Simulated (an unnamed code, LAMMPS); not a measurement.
# Li+ PF6- in ethyl methyl carbonate at 330 K (188 atoms): cheaper and dearer calculations compared

One fixed geometry of Li+ PF6- in ethyl methyl carbonate at 330 K (188 atoms) is solved on a ladder of settings. A setting counts as converged where the r.m.s. difference of forces stays under 1 % of the r.m.s. force.

Program: the unnamed code. Level of theory: Kohn-Sham DFT, PBE+D3(BJ), PAW (set soft_2), plane waves. Results are calculated unless marked as measured.

## Step 1: Set-up

The cell holds 188 atoms: 48 C, 36 O, 96 H, 1 P, 6 F and 1 Li. Cell: a = 12.947 Å, b = 12.947 Å, c = 12.947 Å, α = 90.0°, β = 90.0°, γ = 90.0°. 12 ethyl methyl carbonate, 1 Li+, 1 PF6- placed at random, at 1.07 g/cm³; overlaps pushed apart, then 10 ps at 550 K with stiff harmonic cages for PF6 and BF4 with UFF radii; Joung-Cheatham ions (J. Phys. Chem. B 112, 9020 (2008)); MMFF94 bonds, angles, torsions, charges and radii (Halgren, J. Comput. Chem. 17, 490 (1996)) in harmonic and 12-6 forms; charges of ions scaled by 0.8. Snapshot after 30 ps at 330 K and fixed volume.

What the set-up can't give: The network of contacts between molecules at the start is that of the classical potential that made the cell, and needn't be the one that DFT or experiment would give. The density was typed from a rule of thumb and may lie off the real one at this temperature. Only the Γ point is sampled, in a cell whose shortest periodic width is 13 Å.

## Step 2: Making the structure

A classical potential makes the cell.

This step: classical MD, stiff harmonic cages for PF6 and BF4 with UFF radii; Joung-Cheatham ions (J. Phys. Chem. B 112, 9020 (2008)); MMFF94 bonds, angles, torsions, charges and radii (Halgren, J. Comput. Chem. 17, 490 (1996)) in harmonic and 12-6 forms; charges of ions scaled by 0.8 (LAMMPS 22 Jul 2025 - Update 4).

Input file in.lmp:

```
# Li+ PF6- in ethyl methyl carbonate
units real
atom_style full
boundary p p p
bond_style harmonic
angle_style harmonic
dihedral_style opls
improper_style harmonic
special_bonds lj 0 0 0.5 coul 0 0 0.75
read_data data.lmp
neigh_modify delay 0 every 1 check yes one 4000
comm_modify cutoff 12.0
timestep 0.5
thermo_style custom step time temp pe press density
thermo_modify norm yes
# push overlapping molecules apart
pair_style soft 2.6
pair_coeff * * 0.0
variable a equal ramp(1,60)
fix ad all adapt 1 pair soft a * * v_a
velocity all create 550 38337 mom yes dist gaussian
fix lim all nve/limit 0.03
fix lan all langevin 550 550 50 38338 zero yes
thermo 1000
run 3000 post no
unfix ad
pair_style lj/cut/coul/long 9.0
pair_modify mix arithmetic tail yes
pair_coeff 1 1 0.0678 3.3680   # C
pair_coeff 2 2 0.0763 3.0430   # O
pair_coeff 3 3 0.0678 3.4070   # C
pair_coeff 4 4 0.0763 2.9870   # O
pair_coeff 5 5 0.0216 2.5400   # H
pair_coeff 6 6 0.3050 3.6946   # P
# [... 20 lines left out ...]
compute msd all msd com yes
thermo 7500
fix md all nvt temp 330 330 100
run 30000 post no
print "== T330: mean square displacement over the hold $(c_msd[4]:%.2f) A^2"
unfix md
uncompute msd
write_dump all custom T330.dump id type xs ys zs modify sort id
```

Run with:

```console
$ lmp -in in.lmp -log none -nocite
```

Numbers of over 12 decimals in the logs are rounded to 6 here.

What it wrote:

```text
LAMMPS (22 Jul 2025 - Update 4)
Reading data file ...
  orthogonal box = (0 0 0) to (12.94736 12.94736 12.94736)
  188 atoms
  orthogonal box = (0 0 0) to (12.94736 12.94736 12.94736)
  186 bonds
  276 angles
  228 dihedrals
  12 impropers
WARNING: Bond/angle/dihedral extent > half of periodic box length
   Step          Time           Temp          PotEng         Press         Density
         0   0              550            0.28206753     3463.1564      1.0719991
      1000   500            533.96623      1.6520999      17919.863      1.0719991
      2000   1000           543.4434       1.5319487      13346.036      1.0719991
      3000   1500           498.42509      1.6419148      13067.455      1.0719991
WARNING: Bond/angle/dihedral extent > half of periodic box length
PPPM initialization ...
  G vector (1/distance) = 0.29994157
  grid = 8 8 8
  estimated relative force accuracy = 2.1888894e-05
WARNING: Bond/angle/dihedral extent > half of periodic box length
   Step          Time           Temp          PotEng         Press         Density
      3000   1500           498.42509     -1.6920388     -5617.4541      1.0719991
[... 17 lines left out ...]
WARNING: Bond/angle/dihedral extent > half of periodic box length
   Step          Time           Temp          PotEng         Press         Density
      2000   1000           555.68066     -2.1977658      17091.643      1.0719991
[... 5 lines left out ...]
WARNING: Bond/angle/dihedral extent > half of periodic box length
WARNING: Bond/angle/dihedral extent > half of periodic box length
   Step          Time           Temp          PotEng         Press         Density
[... 4 lines left out ...]
WARNING: Bond/angle/dihedral extent > half of periodic box length
WARNING: Bond/angle/dihedral extent > half of periodic box length
   Step          Time           Temp          PotEng         Press         Density
[... 2 lines left out ...]
     30000   29000          304.17502     -2.7692524      3131.819       1.0719991
     37500   36500          315.1971      -2.7913693      6633.8757      1.0719991
     45000   44000          336.07424     -2.8062486     -4826.3989      1.0719991
     47000   46000          335.47204     -2.5945323     -5930.5379      1.0719991
WARNING: Bond/angle/dihedral extent > half of periodic box length
== T330: mean square displacement over the hold 20.75 A^2
```

The input also reads data.lmp (atoms, bonds and types; not printed here).

## Step 3: Plane-wave single point

The first run fixes the reference, at a cutoff of 420 eV.

Input file input.yaml:

```yaml
crystal:
  lattice:
    - [12.94736, 0.0, 0.0]
    - [0.0, 12.94736, 0.0]
    - [0.0, 0.0, 12.94736]
  atoms:
    - { symbol: C, position: [0.65771, 0.60769, 0.26771] }
    - { symbol: C, position: [0.65719, 0.61048, 0.15208] }
    - { symbol: O, position: [0.61818, 0.51498, 0.10718] }
    - { symbol: C, position: [0.51327, 0.50527, 0.11022] }
    - { symbol: O, position: [0.45332, 0.56831, 0.14496] }
    - { symbol: O, position: [0.48935, 0.41464, 0.06768] }
    - { symbol: C, position: [0.38207, 0.41087, 0.04419] }
    - { symbol: H, position: [0.70258, 0.67497, 0.29175] }
    - { symbol: H, position: [0.69536, 0.53823, 0.28216] }
    - { symbol: H, position: [0.58197, 0.60447, 0.30192] }
    - { symbol: H, position: [0.73876, 0.60814, 0.12977] }
    - { symbol: H, position: [0.61517, 0.67372, 0.11413] }
    - { symbol: H, position: [0.38115, 0.35335, 0.97922] }
    - { symbol: H, position: [0.3453, 0.38844, 0.11669] }
    - { symbol: H, position: [0.3685, 0.48421, 0.00901] }
    - { symbol: C, position: [0.21696, 0.50574, 0.78686] }
    - { symbol: C, position: [0.3153, 0.53594, 0.72958] }
    - { symbol: O, position: [0.3851, 0.56838, 0.80364] }
    - { symbol: C, position: [0.4816, 0.59641, 0.7672] }
    - { symbol: O, position: [0.5015, 0.60403, 0.67313] }
    - { symbol: O, position: [0.54123, 0.61892, 0.84686] }
    - { symbol: C, position: [0.63753, 0.66067, 0.80636] }
    - { symbol: H, position: [0.20056, 0.56318, 0.84199] }
    - { symbol: H, position: [0.23782, 0.43623, 0.82484] }
    - { symbol: H, position: [0.15049, 0.4962, 0.73608] }
    - { symbol: H, position: [0.31247, 0.59304, 0.66932] }
    - { symbol: H, position: [0.33873, 0.46133, 0.70026] }
    - { symbol: H, position: [0.62803, 0.74022, 0.78176] }
    - { symbol: H, position: [0.70226, 0.66819, 0.86061] }
    - { symbol: H, position: [0.6643, 0.61298, 0.7418] }
    - { symbol: C, position: [0.44415, 0.97993, 0.14833] }
    - { symbol: C, position: [0.54923, 0.92936, 0.1748] }
    [... 150 atom lines left out ...]
    - { symbol: F, position: [0.27824, 0.64105, 0.37338] }
    - { symbol: F, position: [0.26763, 0.51608, 0.24362] }
    - { symbol: F, position: [0.39582, 0.52938, 0.3543] }
    - { symbol: F, position: [0.28146, 0.3974, 0.36362] }
    - { symbol: F, position: [0.29894, 0.51676, 0.48912] }
    - { symbol: Li, position: [0.37997, 0.6525, 0.25313] }
kpoints:
  mp_grid: { grid: [1, 1, 1] }
hamiltonian:
  xc: pbe
  dispersion: d3bj
scf:
  occupations: { method: fixed }
output:
  forces: true
  stress: true
  populations: true
  dos:
    method: { smearing: { sigma: 0.08 } }
    de: 0.1
    projected: { site_lists: { C: [C], F: [F], H: [H], Li: [Li], O: [O] } }
  eigenvalues: true
  write_density: true
  write_potential: true
  volumetric_format: npy
```

Run with:

```console
$ dft run input.yaml --threads 8 --pin off --max-ram 15872MiB --backend cpu --events-out ev --progress --plain --runs-dir out
```

What it wrote:

```text
Engine: dft, x86_64-unknown-linux-gnu
Pseudopotentials: kind: paw
Pseudopotential: C, paw, valence charge 4, recommended cutoff 420 eV (normal), C.paw
Pseudopotential: O, paw, valence charge 6, recommended cutoff 420 eV (normal), O.paw
Pseudopotential: H, paw, valence charge 1, recommended cutoff 420 eV (normal), H.paw
Pseudopotential: P, paw, valence charge 5, recommended cutoff 420 eV (normal), P.paw
Pseudopotential: F, paw, valence charge 7, recommended cutoff 420 eV (normal), F.paw
Pseudopotential: Li, paw, valence charge 3, recommended cutoff 420 eV (normal), Li.paw
Functional definition: PBE
  parameter kappa = 0.804
  parameter beta = 0.066725
  exchange = pbe_x(kappa = kappa, mu = beta*pi^2/3)
  correlation = pbe_c(beta = beta)
Crystal: 188 atoms, lattice volume = 2170.419 Å³
Basis set: ecut = 420 eV, 42499 PW (Γ), exchange–correlation on 180×180×180 points (8 copies of the dense FFT grid, shifted against one another)
Bands: 465, of which v1, the nominal top of the filled ones, is band 277 counted from 1 (276 counted from 0)
Symmetry: 1 space group operations
Space group: P1 (ITA 1), of the structure as read, at distance tolerance 1.3e-4 Å
k-points: 1
Non-local potential: C, projectors of the file, l = 0: 2, l = 1: 2, l = 2: 1
Non-local potential: O, projectors of the file, l = 0: 2, l = 1: 2, l = 2: 1
Non-local potential: H, projectors of the file, l = 0: 2, l = 1: 1
Non-local potential: P, projectors of the file, l = 0: 2, l = 1: 2, l = 2: 2
Non-local potential: F, projectors of the file, l = 0: 2, l = 1: 2, l = 2: 1
Non-local potential: Li, projectors of the file, l = 0: 3, l = 1: 2, l = 2: 1
PAW form: soft (Blöchl's): semilocal exchange-correlation on the pseudo side does not see the compensation charge
PAW one-centre angular grid: C, 110 points (default); XC on 64 Gauss nodes
PAW one-centre angular grid: O, 110 points (default); XC on 64 Gauss nodes
PAW one-centre angular grid: H, 110 points (default); XC on 64 Gauss nodes
PAW one-centre angular grid: P, 110 points (default); XC on 64 Gauss nodes
PAW one-centre angular grid: F, 110 points (default); XC on 64 Gauss nodes
PAW one-centre angular grid: Li, 110 points (default); XC on 64 Gauss nodes
Initial density: superposition of atomic densities (neutral atoms: chi_scale 0, normalization atom), corrected by the library's trained network
Initial wavefunctions: pseudopotential atomic-orbital guess
Functional: x = pbe(κ = 0.804, μ = 0.219515), c = pbe(β = 0.066725)
SCF iter   1: F=—  HF=-39808.937666 eV  |F-HF|=—  |Δ(HF+E_count)|=         —  Δρ=4.42e-3  dr2=4.89e-1  ethr=1.77e-3  ⟨swp⟩=4.0  Hψ=1802  notcnv=0  defer=185
preconditioner: auto → Resta (q_TF=auto, 2.173 Å⁻¹)  ε∞=2.3  [insulator: Δε(μ)=5.023 eV  Ē_g=16.123 eV  n_scr=388 (ndim 8)  ℏωp=18.3 eV  f_vac=0.308  ε∞_Penn≈2.3]
SCF iter   2: F=—  HF=-39808.860012 eV  |F-HF|=—  |Δ(HF+E_count)|=   7.77e-2  Δρ=2.20e-3  dr2=1.18e-1  ethr=8.83e-5  ⟨swp⟩=3.0  Hψ=674  notcnv=0  defer=186
SCF iter   3: F=—  HF=-39808.864948 eV  |F-HF|=—  |Δ(HF+E_count)|=   4.94e-3  Δρ=1.54e-3  dr2=5.25e-2  ethr=2.13e-5  ⟨swp⟩=4.0  Hψ=557  notcnv=0  defer=186
SCF iter   4: F=—  HF=-39808.856229 eV  |F-HF|=—  |Δ(HF+E_count)|=   8.72e-3  Δρ=4.45e-4  dr2=5.47e-3  ethr=9.48e-6  ⟨swp⟩=3.0  Hψ=595  notcnv=0  defer=186
SCF iter   5: F=—  HF=-39808.855588 eV  |F-HF|=—  |Δ(HF+E_count)|=   6.40e-4  Δρ=1.88e-4  dr2=8.66e-4  ethr=9.88e-7  ⟨swp⟩=3.0  Hψ=532  notcnv=0  defer=186
SCF iter   6: F=—  HF=-39808.855419 eV  |F-HF|=—  |Δ(HF+E_count)|=   1.70e-4  Δρ=8.53e-5  dr2=1.50e-4  ethr=1.56e-7  ⟨swp⟩=2.0  Hψ=559  notcnv=0  defer=186
SCF iter   7: F=—  HF=-39808.855398 eV  |F-HF|=—  |Δ(HF+E_count)|=   2.07e-5  Δρ=3.00e-5  dr2=1.74e-5  ethr=2.71e-8  ⟨swp⟩=3.0  Hψ=582  notcnv=0  defer=186
SCF iter   8: F=—  HF=-39808.855608 eV  |F-HF|=—  |Δ(HF+E_count)|=   2.10e-4  Δρ=1.52e-5  dr2=4.41e-6  ethr=3.15e-9  ⟨swp⟩=3.0  Hψ=743  notcnv=0  defer=186
SCF iter   9: F=—  HF=-39808.855607 eV  |F-HF|=—  |Δ(HF+E_count)|=   9.00e-7  Δρ=4.65e-6  dr2=4.58e-7  ethr=7.96e-10  ⟨swp⟩=2.0  Hψ=798  notcnv=0  defer=186
SCF iter  10: F=-39808.855607 eV  HF=-39808.855607 eV  |F-HF|=5.31e-8  |Δ(HF+E_count)|=   6.03e-8  Δρ=2.20e-6  dr2=9.50e-8  ethr=1.81e-11  ⟨swp⟩=29.0  Hψ=5405  notcnv=0
SCF 1 converged in 10 iterations: F = -39808.855607 eV  dr2 = 9.50e-8
  greatest PAW one-centre occupation: 1.000 electrons in one spin orbital (limit 2), on the Li atom at site 187 (counted from 0), in its partial waves of l = 0
WARN: The input density's exchange-correlation potential varies sharply where the density is thin. Do not read a vacuum level from v_tot or v_xc, or from such a field of the output density. On a cell that repeats whose density bears no net charge and no dipole along the vacuum's axis use v_es (v_loc + v_h of the components); [...]
SCF converged after 10 iterations
Free energy (F): -39808.855607 eV
Harris-Foulkes:  -39808.855607 eV  (|F-HF|=5.31e-8)
Internal energy: -39808.855607 eV  (E = F + TS)
E sigma→0 (E₀):  -39808.855607 eV
Fermi energy:    -1.829634 eV
--- Per-component energies (eV) ---
  E_band       = -5096.802116
  E_kinetic    = 13345.149963
  E_local      = -53157.706465  (includes V_loc(G=0)·N_el)
  E_nonlocal   = 3630.822434
  E_hartree    = 20598.337797
  E_xc         = -6347.575767
  E_vxc        = -8005.398389  (∫ρ·V_xc dr)
  E_paw        = -12314.488257  (= ΣΔE_a)
  E_vpaw       = -2106.314600  (= ΣTr[D̂ρ^β])
  E_aug_tail   = -0.031199  (compensation charges beyond the density's cutoff)
  E_ewald      = -5555.111913
  E_disp       = -8.252201  (pairwise vdW)
  E_smearing   = -0.000000  (= −TS)
  E_closure    = 0.000000  (closes the sum)
  Σ components = -39808.855607   (vs F -39808.855607, Δ=0.00e0)
--- Forces (eV/Å), atoms counted from 1 ---
  atom   1  C     -0.69975417     1.31311450    -0.87176241
  atom   2  C      0.00182244    -0.24465842    -0.74403597
  atom   3  O     -0.84276845    -0.08696691     0.20119183
  atom   4  C      1.82347601    -0.28144991     0.06503835
  atom   5  O     -0.09796807     0.46125798    -0.06432582
  atom   6  O      1.25423089     0.52576584     0.31353148
  atom   7  C      0.59449943    -1.69353343    -1.10458554
  atom   8  H      0.02402160    -0.01290978     0.50878756
  atom   9  H      1.24717441    -1.64891848     1.07157976
  atom  10  H     -0.49027471     0.23281647     0.31577847
  atom  11  H     -0.02058886     0.26431279    -0.45397571
  atom  12  H      0.16297061     0.16686261     0.23080237
  atom  13  H     -0.59323135     0.15147636     0.89645577
  atom  14  H     -0.90148789     0.20365185    -0.43781566
[...]
atom 187  F     -1.64016979    -0.20958330     1.20200059
  atom 188  Li     0.12347710     0.03338364    -0.24954000
  max |Σ_I F_I| component: 2.80e-4 eV/Å
--- Stress (GPa, compression-positive) ---
        0.209246      -1.528507       0.446893
       -1.528507       0.840506      -0.506530
        0.446893      -0.506530       0.413038
  P = ⅓ Tr σ = 0.4876 GPa (4.876 kbar)
--- Band table (eV) ---
  k-point 0: bands = ["-44.5575", "-27.0834", "-25.2687", "-25.1082", [... 449 levels ...], "10.4365", "10.4782", "10.5141", "10.5396", "10.5652", "10.5828", "10.6186", "10.6566", "10.6706", "10.7366", "10.7701", "10.8284"]
--- Löwdin populations: 188 sites ---
  site symbol       q [e]
     0      C      4.4788
     1      C      4.0441
     2      O      6.2792
[...]
187     Li      2.2417
  spilling = 0.013225 (of n_electrons = 554.000000)
```

The job ended after 12 s (8 threads of Intel Xeon 6975P-C (Granite Rapids), shared host; peak memory 3.2 GiB; 82 s of CPU time).

The program notes that the exchange-correlation potential is rough where the density is thin.

Numbers from this run:

| Quantity | Value |
| --- | --- |
| free energy | -39808.8556 eV |
| free energy per atom | -211.7492 eV/atom |
| SCF cycles | 10 |
| pressure | 0.4876 GPa |
| r.m.s. force component | 1.026 eV/Å |
| longest force | 4.072 eV/Å |
| Fermi energy | -1.83 eV |
| gap (highest filled to lowest empty level) | 4.988 eV |
| spilling of the projection | 0.01323 |

The r.m.s. force component of 1.0 eV/Å and the pressure of 0.49 GPa set the scale for the differences below.

## Step 4: Functional r2SCAN+D3(BJ) (500 eV)

The meta-GGA r2SCAN uses the kinetic energy density as well as the density and its gradient. Besides, the parameters of the dispersion term change with the functional and the cutoff goes from 420 to 500 eV.

This step: Kohn-Sham DFT, r2SCAN+D3(BJ), PAW (set soft_2), plane waves (unnamed code).

input.yaml: that of step 3 with these lines changed.

```diff
@@ -10,3 +10,3 @@
 hamiltonian:
-  xc: pbe
+  xc: r2scan
   dispersion: d3bj
@@ -23,4 +23 @@
   eigenvalues: true
-  write_density: true
-  write_potential: true
-  volumetric_format: npy
```

What it wrote:

```text
Warning: the engine holds no damping parameters fitted to this dispersion correction and functional, so the run takes those fitted to r2scan beside the three-body term, which d3bj leaves out (hamiltonian.dispersion, under Limitations)
[...]
Crystal: 188 atoms, lattice volume = 2170.419 Å³
Basis set: ecut = 500 eV, 55179 PW (Γ), exchange–correlation on 384×384×384 points (64 copies of the dense FFT grid, shifted against one another)
Bands: 465, of which v1, the nominal top of the filled ones, is band 277 counted from 1 (276 counted from 0)
Symmetry: 1 space group operations
[...]
k-points: 1
[...]
SCF iter   1: F=—  HF=-39898.615455 eV  |F-HF|=—  |Δ(HF+E_count)|=         —  Δρ=7.49e-3  dr2=1.16e0  dr2_τ=1.43e1  ethr=1.77e-3  ⟨swp⟩=5.0  Hψ=1640  notcnv=0  defer=185
[...]
SCF iter  10: F=—  HF=-39896.824732 eV  |F-HF|=—  |Δ(HF+E_count)|=   2.51e-6  Δρ=2.60e-6  dr2=1.70e-7  dr2_τ=1.91e-8  ethr=1.85e-10  ⟨swp⟩=3.0  Hψ=572  notcnv=0  defer=186
SCF iter  11: F=-39896.824732 eV  HF=-39896.824732 eV  |F-HF|=7.75e-8  |Δ(HF+E_count)|=   5.41e-7  Δρ=1.11e-6  dr2=3.09e-8  dr2_τ=3.81e-9  ethr=1.81e-11  ⟨swp⟩=20.0  Hψ=3996  notcnv=0
SCF 1 converged in 11 iterations: F = -39896.824732 eV  dr2 = 3.09e-8
[...]
SCF converged after 11 iterations
Free energy (F): -39896.824732 eV
[...]
Internal energy: -39896.824732 eV  (E = F + TS)
E sigma→0 (E₀):  -39896.824732 eV
Fermi energy:    -2.255186 eV
[...]
Σ components = -39896.824732   (vs F -39896.824732, Δ=0.00e0)
--- Forces (eV/Å), atoms counted from 1 ---
  atom   1  C     -0.71383846     1.24087345    -0.84563542
  atom   2  C      0.07233003    -0.18518416    -0.84973561
  atom   3  O     -1.28545624     0.01812937     0.33072274
  atom   4  C      1.76352727    -0.22747986     0.10312256
[...]
atom 188  Li     0.10283808     0.00715686    -0.23087965
  max |Σ_I F_I| component: 2.50e-4 eV/Å
--- Stress (GPa, compression-positive) ---
       -1.698128      -1.582166       0.523305
       -1.582166      -1.003312      -0.554501
        0.523305      -0.554501      -1.570600
  P = ⅓ Tr σ = -1.4240 GPa (-14.240 kbar)
--- Band table (eV) ---
[...]
--- Löwdin populations: 188 sites ---
  site symbol       q [e]
     0      C      4.4724
     1      C      4.0257
     2      O      6.3023
[...]
187     Li      2.2324
  spilling = 0.013371 (of n_electrons = 554.000000)
```

Run time: 25 s. Hardware: 8 threads; peak memory 6.2 GiB; 3.1 min of CPU time.

Notices of the run: dispersion damping borrowed.

Forces differ from the reference by 197 meV/Å r.m.s., 19 % of their size; the pressure by -1.9 GPa and the gap by +0.61 eV. It took 25 s and 11 cycles; the reference's time can't be set against it, since the two runs asked for unlike analyses.

(Continued in part 2 of 3.)

[Logs are printed without paths, hosts, clocks, repeated set-up lines and the standing remarks that a program may print on its own settings, such as how far it seeks lower states.]

[Hosts, paths, dates, database ids (printed as entryN), source tags and the programs' standing remarks are cut or masked in the printed files.]

[The MMFF94 radii named for the starting cell were scaled by 0.96; in molecules described by MMFF94, hydrogen bound to N, O or S took a small fixed 12-6 site in their place.]
